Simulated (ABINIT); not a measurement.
**InSe (R3m): changed settings of a GW run in ABINIT**

What do changed inputs do to GW on InSe (R3m)?

Calculated with ABINIT 10.8.3; LDA and many-body steps on it, plane waves.

The database entry behind the starting cell differs from later determinations by our own check (c about 1.5 % long), so it need not match the best structure at ambient conditions.

### 1. The structure

The structure is trigonal, space group R3m (No. 160). The conventional cell has a = 4.000 Å, b = 4.000 Å, c = 25.320 Å, α = 90.00°, β = 90.00°, γ = 120.00°. In has 3 Se at 2.64 Å and 1 In at 2.82 Å nearest. In has 3 Se at 2.63 Å and 1 In at 2.82 Å nearest. Se has 3 In at 2.64 Å nearest. Nearest to Se lie 3 In at 2.63 Å. Farther neighbours and most contacts between anions are not listed.

The cell and positions come from the Crystallography Open Database and are kept as given unless a step says otherwise.

### 2. Screening, 4×4×4 mesh, 175 bands, screening to 122.5 eV

This step: ABINIT 10.8.3; RPA screening on LDA, plane waves, norm-conserving pseudopotentials.

The RPA dielectric matrix is built and inverted for each q.

Input file run.abi:

```
acell 3*1.0 Angstrom
rprim 
  2.000000000018 1.154700538390 8.440000000000
  -2.000000000018 1.154700538390 8.440000000000
  0.000000000000 -2.309401076779 8.440000000000
ntypat 2
znucl 49 34
natom 4
typat 1 1 2 2
xred 
  0.000000000000 0.000000000000 0.000000000000
  0.111400000000 0.111400000000 0.111400000000
  0.616500000000 0.616500000000 0.616500000000
  0.828100000000 0.828100000000 0.828100000000
pp_dirpath "pseudos"
pseudos "In.upf, Se.upf"
ecut 39
ngkpt 4 4 4
nshiftk 1
shiftk 0 0 0
kptopt 1
chksymbreak 0
istwfk *1
occopt 1
irdwfk 1
optdriver 3
nband 175
ecuteps 4.5
inclvkb 2
awtr 1
symchi 1
indata_prefix "in"
outdata_prefix "out"
tmpdata_prefix "tmp"
```

The run is started by

```sh
$ OMP_NUM_THREADS=1 mpirun -n 8 abinit run.abi > log
```

Output:

```text
.Version 10.8.3 of ABINIT. v10.8.2 released Aug 2026.

 Symmetries : space group R3 m (#160); Bravais hR (rhombohedral)
[... echo of the input left out ...]
== DATASET  1 ==================================================================
-   mpi_nproc: 8, omp_nthreads: 1 (-1 if OMP is not activated)

--- !DatasetInfo
iteration_state: {dtset: 1, }
dimensions: {natom: 4, nkpt: 13, mband: 175, nsppol: 1, nspinor: 1, nspden: 1, mpw: 9219, }
cutoff_energies: {ecut:  39.0, pawecutdg:  -1.0, }
electrons: {nelect:   5.80000000E+01, charge:   0.00000000E+00, occopt:   1.00000000E+00, tsmear:   1.00000000E-02, }

 SCREENING: Calculation of the susceptibility and dielectric matrices

 Based on a program developped by R.W. Godby, V. Olevano, G. Onida, and L. Reining.
 Incorporated in ABINIT by V. Olevano, G.-M. Rignanese, and M. Torrent.
.Using double precision arithmetic ; gwpc =  8

[... cell and pseudopotentials left out ...]
--------------------------------------------------------------------------------

 ==== K-mesh for the wavefunctions ====
 Number of points in the irreducible wedge :    13
[... list of points left out ...]
 Together with  6 symmetry operations and time-reversal symmetry
 yields    64 points in the full Brillouin Zone.

 ==== Q-mesh for the screening function ====
 Number of points in the irreducible wedge :    13
[... list of points left out ...]
 Together with  6 symmetry operations and time-reversal symmetry
 yields    64 points in the full Brillouin Zone.

 setmesh: FFT mesh size selected  =    64x   64x   64
          total number of points  =       262144

 vcoul_init : cutoff-mode = AUXILIARY_FUNCTION
 q-points for optical limit:   1
     1)      0.000010    0.000020    0.000030

- screening: taking advantage of time-reversal symmetry
- Maximum band index for partially occupied states nbvw = 29
- Remaining bands to be divided among processors   nbcw = 146
- Number of bands treated by each node ~18

 Number of electrons calculated from density =   58.0000; Expected =   58.0000
 average of density, n =  0.073492
 r_s =    1.4810
 omega_plasma =   26.1502 [eV]

 calculating chi0 at frequencies [eV] :
  1    0.000000E+00    0.000000E+00
  2    0.000000E+00    2.615018E+01

--------------------------------------------------------------------------------
  q-point number  1        q = ( 0.000000, 0.000000, 0.000000) [r.l.u.]
--------------------------------------------------------------------------------
[... chi0 elements left out ...]
 For q-point:  0.000010 0.000020 0.000030
  dielectric constant =  67.1685
  dielectric constant without local fields =  74.7496

  Average fulfillment of the sum rule on Im[epsilon] for q-point    1 :     66.81  [%]
[... wings left out ...]
  q-point number  2        q = ( 0.250000, 0.000000, 0.000000) [r.l.u.]
--------------------------------------------------------------------------------
[... chi0 elements left out ...]
  Average fulfillment of the sum rule on Im[epsilon] for q-point    2 :     72.76  [%]

 [... 11 further q-points ...]
```

The job ended after 38 min (8 MPI ranks of Arm Neoverse N1, shared host; peak memory 22 GiB).

Numbers from this step:

* ε∞ with local fields, on this mesh, along the program's q direction: 67.17
* the same without local fields: 74.75
* plasma frequency: 26.15 eV
* plane waves in the screening matrix: 375

Local fields lower ε∞ by 10 %.

### 3. Base

The self-energy is evaluated for the states that the input lists, and the levels follow from it, in one-shot runs by the linearised quasiparticle equation.

This step: G0W0 on LDA, plane waves, norm-conserving pseudopotentials.

Changes to run.abi since step 2:

```diff
@@ -25,8 +25,17 @@
 irdwfk 1
-optdriver 3
+optdriver 4
 nband 175
+gwcalctyp 0
+ecutsigx 39
+symsigma 1
+nkptgw 2
+kptgw 
+  0.5000000000 0.5000000000 0.5000000000
+  0.0000000000 0.0000000000 0.0000000000
+bdgw 
+  27 31
+  28 31
 ecuteps 4.5
-inclvkb 2
-awtr 1
-symchi 1
+irdscr 1
+ppmodel 1
 indata_prefix "in"
```

Output:

```text
.Version 10.8.3 of ABINIT. v10.8.2 released Aug 2026.

 Symmetries : space group R3 m (#160); Bravais hR (rhombohedral)
[... echo of the input left out ...]
== DATASET  1 ==================================================================
-   mpi_nproc: 8, omp_nthreads: 1 (-1 if OMP is not activated)

--- !DatasetInfo
iteration_state: {dtset: 1, }
dimensions: {natom: 4, nkpt: 13, mband: 175, nsppol: 1, nspinor: 1, nspden: 1, mpw: 9219, }
cutoff_energies: {ecut:  39.0, pawecutdg:  -1.0, }
electrons: {nelect:   5.80000000E+01, charge:   0.00000000E+00, occopt:   1.00000000E+00, tsmear:   1.00000000E-02, }

 SIGMA: Calculation of the GW corrections

 Based on a program developped by R.W. Godby, V. Olevano, G. Onida, and L. Reining.
 Incorporated in ABINIT by V. Olevano, G.-M. Rignanese, and M. Torrent.
.Using double precision arithmetic ; gwpc =  8

[... cell and pseudopotentials left out ...]
--------------------------------------------------------------------------------

 ==== K-mesh for the wavefunctions ====
 Number of points in the irreducible wedge :    13
[... list of points left out ...]
 Together with  6 symmetry operations and time-reversal symmetry
 yields    64 points in the full Brillouin Zone.

 ==== Q-mesh for screening function ====
 Number of points in the irreducible wedge :    13
[... list of points left out ...]
 Together with  6 symmetry operations and time-reversal symmetry
 yields    64 points in the full Brillouin Zone.

 vcoul_init : cutoff-mode = AUXILIARY_FUNCTION
 q-points for optical limit:   1
     1)      0.000010    0.000020    0.000030
 setmesh: FFT mesh size selected  =    96x   96x   96
          total number of points  =       884736

 Number of electrons calculated from density =   58.0000; Expected =   58.0000
 average of density, n =  0.073492
 r_s =    1.4810
 omega_plasma =   26.1502 [eV]

 === KS Band Gaps ===
  >>>> For spin  1
   Minimum direct gap =   0.2083 [eV], located at k-point      :   0.5000  0.5000  0.5000
   Fundamental gap    =   0.2083 [eV], Top of valence bands at :   0.5000  0.5000  0.5000
                                       Bottom of conduction at :   0.5000  0.5000  0.5000
 SIGMA fundamental parameters:
 PLASMON POLE MODEL  1
 number of plane-waves for SigmaX                 9207
 number of plane-waves for SigmaC and W            375
 number of plane-waves for wavefunctions          9207
 number of bands                                   175
 number of independent spin polarizations            1
 number of spinorial components                      1
 number of k-points in IBZ                          13
 number of q-points in IBZ                          13
 number of symmetry operations                       6
 number of k-points in BZ                           64
 number of q-points in BZ                           64
 number of frequencies for dSigma/dE                 9
 frequency step for dSigma/dE [eV]                0.25
 number of omega for Sigma on real axis              0
 max omega for Sigma on real axis  [eV]           0.00
 zcut for avoiding poles [eV]                     0.10

 EPSILON^-1 parameters (SCR file):
 dimension of the eps^-1 matrix on file            375
 dimension of the eps^-1 matrix used               375
 number of plane-waves for wavefunctions          9207
 number of bands                                   175
 number of q-points in IBZ                          13
 number of frequencies                               2
 number of real frequencies                          1
 number of imag frequencies                          1

 matrix elements of self-energy operator (all in [eV])

 Perturbative Calculation

--- !SelfEnergy_ee
iteration_state: {dtset: 1, }
kpoint     : [   0.500,    0.500,    0.500, ]
spin       : 1
KS_gap     :    0.208
QP_gap     :    0.997
Delta_QP_KS:    0.788
data: !SigmaeeData |
     Band     E0 <VxcDFT>   SigX SigC(E0)      Z dSigC/dE  Sig(E)    E-E0       E
       27   2.506 -14.394 -17.740   2.342   0.776  -0.289 -15.173  -0.779   1.728
       28   2.506 -14.394 -17.740   2.342   0.776  -0.289 -15.173  -0.779   1.728
       29   3.633 -13.410 -15.591   1.233   0.782  -0.278 -14.151  -0.742   2.891
       30   3.841 -12.505  -9.706  -2.741   0.795  -0.258 -12.459   0.047   3.888
       31   5.618 -11.410  -7.397  -3.761   0.797  -0.255 -11.209   0.201   5.818

--- !SelfEnergy_ee
iteration_state: {dtset: 1, }
kpoint     : [   0.000,    0.000,    0.000, ]
spin       : 1
KS_gap     :    2.759
QP_gap     :    3.588
Delta_QP_KS:    0.829
data: !SigmaeeData |
     Band     E0 <VxcDFT>   SigX SigC(E0)      Z dSigC/dE  Sig(E)    E-E0       E
       28   2.430 -14.259 -17.642   2.355   0.776  -0.289 -15.056  -0.797   1.633
       29   2.430 -14.259 -17.642   2.355   0.776  -0.289 -15.056  -0.797   1.633
       30   5.189 -13.286 -10.024  -3.222   0.785  -0.273 -13.255   0.032   5.221
       31   5.540 -11.375  -7.625  -3.608   0.798  -0.252 -11.262   0.113   5.654

== END DATASET(S) ==============================================================
================================================================================

 -outvars: echo values of variables after computation  --------
           etotal      0.0000000000E+00
            nband         175
             nkpt          13
          spgroup         160
 [... the other variables as echoed above ...]

 Calculation completed.
```

The job ended after 65 s (8 MPI ranks; peak memory 12 GiB; 8.6 min of CPU time).

Numbers from this step:

* G0W0 gap on the points computed: 0.9970 eV
* starting gap on the mesh: 0.2084 eV
* k of the valence top: 0.5, 0.5, 0.5
* k of the conduction bottom: 0.5, 0.5, 0.5
* Z at the valence top: 0.782
* Z at the conduction bottom: 0.795
* least direct G0W0 gap on the computed points: 0.9970 eV

The gap on the mesh goes from 0.21 eV to 1.00 eV, a correction of +0.79 eV.

### 4. Coulomb singularity

Changes to run.abi since step 3:

```diff
@@ -40,2 +40,3 @@
 ppmodel 1
+gw_icutcoul 0
 indata_prefix "in"
```

Output:

```text
.Version 10.8.3 of ABINIT. v10.8.2 released Aug 2026.

 Symmetries : space group R3 m (#160); Bravais hR (rhombohedral)
[... echo of the input left out ...]
== DATASET  1 ==================================================================
-   mpi_nproc: 8, omp_nthreads: 1 (-1 if OMP is not activated)

--- !DatasetInfo
iteration_state: {dtset: 1, }
dimensions: {natom: 4, nkpt: 13, mband: 175, nsppol: 1, nspinor: 1, nspden: 1, mpw: 9219, }
cutoff_energies: {ecut:  39.0, pawecutdg:  -1.0, }
electrons: {nelect:   5.80000000E+01, charge:   0.00000000E+00, occopt:   1.00000000E+00, tsmear:   1.00000000E-02, }

 SIGMA: Calculation of the GW corrections

 Based on a program developped by R.W. Godby, V. Olevano, G. Onida, and L. Reining.
 Incorporated in ABINIT by V. Olevano, G.-M. Rignanese, and M. Torrent.
.Using double precision arithmetic ; gwpc =  8

[... cell and pseudopotentials left out ...]
--------------------------------------------------------------------------------

 ==== K-mesh for the wavefunctions ====
 Number of points in the irreducible wedge :    13
[... list of points left out ...]
 Together with  6 symmetry operations and time-reversal symmetry
 yields    64 points in the full Brillouin Zone.

 ==== Q-mesh for screening function ====
 Number of points in the irreducible wedge :    13
[... list of points left out ...]
 Together with  6 symmetry operations and time-reversal symmetry
 yields    64 points in the full Brillouin Zone.

 === Spherical cutoff ===

  Cutoff radius .........    22.9312 [Bohr]
  Volume of the sphere ..   50509.10 [Bohr^3]
 q-points for optical limit:   1
     1)      0.000010    0.000020    0.000030
 setmesh: FFT mesh size selected  =    96x   96x   96
          total number of points  =       884736

[...]
number of omega for Sigma on real axis              0
 max omega for Sigma on real axis  [eV]           0.00
 zcut for avoiding poles [eV]                     0.10

 EPSILON^-1 parameters (SCR file):
 dimension of the eps^-1 matrix on file            375
 dimension of the eps^-1 matrix used               375
 number of plane-waves for wavefunctions          9207
 number of bands                                   175
 number of q-points in IBZ                          13
 number of frequencies                               2
 number of real frequencies                          1
 number of imag frequencies                          1

 matrix elements of self-energy operator (all in [eV])

 Perturbative Calculation

--- !SelfEnergy_ee
iteration_state: {dtset: 1, }
kpoint     : [   0.500,    0.500,    0.500, ]
spin       : 1
KS_gap     :    0.208
QP_gap     :    0.877
Delta_QP_KS:    0.669
data: !SigmaeeData |
     Band     E0 <VxcDFT>   SigX SigC(E0)      Z dSigC/dE  Sig(E)    E-E0       E
       27   2.506 -14.394 -17.718   2.433   0.780  -0.282 -15.089  -0.695   1.811
       28   2.506 -14.394 -17.718   2.433   0.780  -0.282 -15.089  -0.695   1.811
       29   3.633 -13.410 -15.143   0.982   0.788  -0.268 -14.002  -0.592   3.041
[...]
--- !SelfEnergy_ee
iteration_state: {dtset: 1, }
kpoint     : [   0.000,    0.000,    0.000, ]
spin       : 1
KS_gap     :    2.759
QP_gap     :    3.571
Delta_QP_KS:    0.811
data: !SigmaeeData |
     Band     E0 <VxcDFT>   SigX SigC(E0)      Z dSigC/dE  Sig(E)    E-E0       E
[...]
30   5.189 -13.286  -9.831  -3.330   0.788  -0.269 -13.188   0.099   5.288
       31   5.540 -11.375  -7.411  -3.767   0.798  -0.253 -11.218   0.157   5.698

== END DATASET(S) ==============================================================
================================================================================

 -outvars: echo values of variables after computation  --------
           etotal      0.0000000000E+00
            nband         175
             nkpt          13
          spgroup         160
 [... the other variables as echoed above ...]

 Calculation completed.
```

The job ended after 66 s (8 MPI ranks; peak memory 12 GiB; 8.8 min of CPU time).

Numbers from this step:

- G0W0 gap on the points computed: 0.8770 eV
- starting gap on the mesh: 0.2084 eV
- k of the valence top: 0.5, 0.5, 0.5
- k of the conduction bottom: 0.5, 0.5, 0.5
- Z at the valence top: 0.788
- Z at the conduction bottom: 0.797
- least direct G0W0 gap on the computed points: 0.8770 eV

Against G0W0 in ABINIT (4×4×4 mesh, 175 bands, screening to 122.5 eV, Godby-Needs plasmon pole), the gap moves by −0.120 eV.

### 5. Side by side

Times are wall times on 8 MPI ranks of Arm Neoverse N1, shared host, good to a factor of about two. A run's time includes the screening step that it read.

| run | mesh | bands | screening cutoff (eV) | DFT gap (eV) | gap on the mesh (eV) | direct (eV) | ε∞ used | time |
| --- | --- | --- | --- | --- | --- | --- | --- | --- |
| base | 4×4×4 | 175 | 122.5 | 0.208 | 0.997 | 0.997 | 67.17 | 39 min |
| Coulomb singularity | 4×4×4 | 175 | 122.5 | 0.208 | 0.877 | 0.877 | 67.17 | 39 min |

### 6. Results

* base: 0.997 eV
* Coulomb singularity: 0.877 eV
* known limits: not at the basis limit; exchange with frozen shells missing; mesh may overstate the screening; no spin-orbit coupling

In words: Coulomb singularity: −0.120 eV against base (keys changed: gw_icutcoul). Bands and cutoff are finite, so the gap is not at the basis limit. The miss can reach some tenths of an eV and take either sign; the mesh is an error of its own. In the G0W0 runs levels were corrected at 2 k points alone, so a gap called «on the mesh» is the least over those, and an edge elsewhere would be missed. The norm-conserving file of at least one element keeps a d shell over frozen s and p shells of the same row. Exchange with those shells is missing from the self-energy, an error of 0.3 to 0.9 eV in cases checked, whose sign depends on which edge lies on those atoms. The RPA ε∞ on this mesh reaches over 25; with a narrow direct gap a coarse mesh can overstate it, and the correction is then too small. The many-body steps are scalar-relativistic: spin-orbit coupling is not in them.

[Paths, hosts, dates, memory and timing lines, banners, echoed tables and standing remarks are left out of the program output.]

[Logs are printed without paths, hosts, clocks, repeated set-up lines and the standing remarks that a program may print on its own settings, such as how far it seeks lower states.]

[Runs of the session that timed out or met a known fault of the program may be left out.]

[Hosts, paths, dates, database ids (printed as entryN), source tags and the programs' standing remarks are cut or masked in the printed files.]

[G0W0 gaps are taken among the corrected bands and points alone; a level outside them can change the order at an edge.]

[Where the unnamed code stands beside ABINIT at settings called matched, ABINIT's density can come from a denser mesh and the files from another edition; pairs whose starting gaps differed by over 0.03 eV were left out, so agreement reads better than it is.]
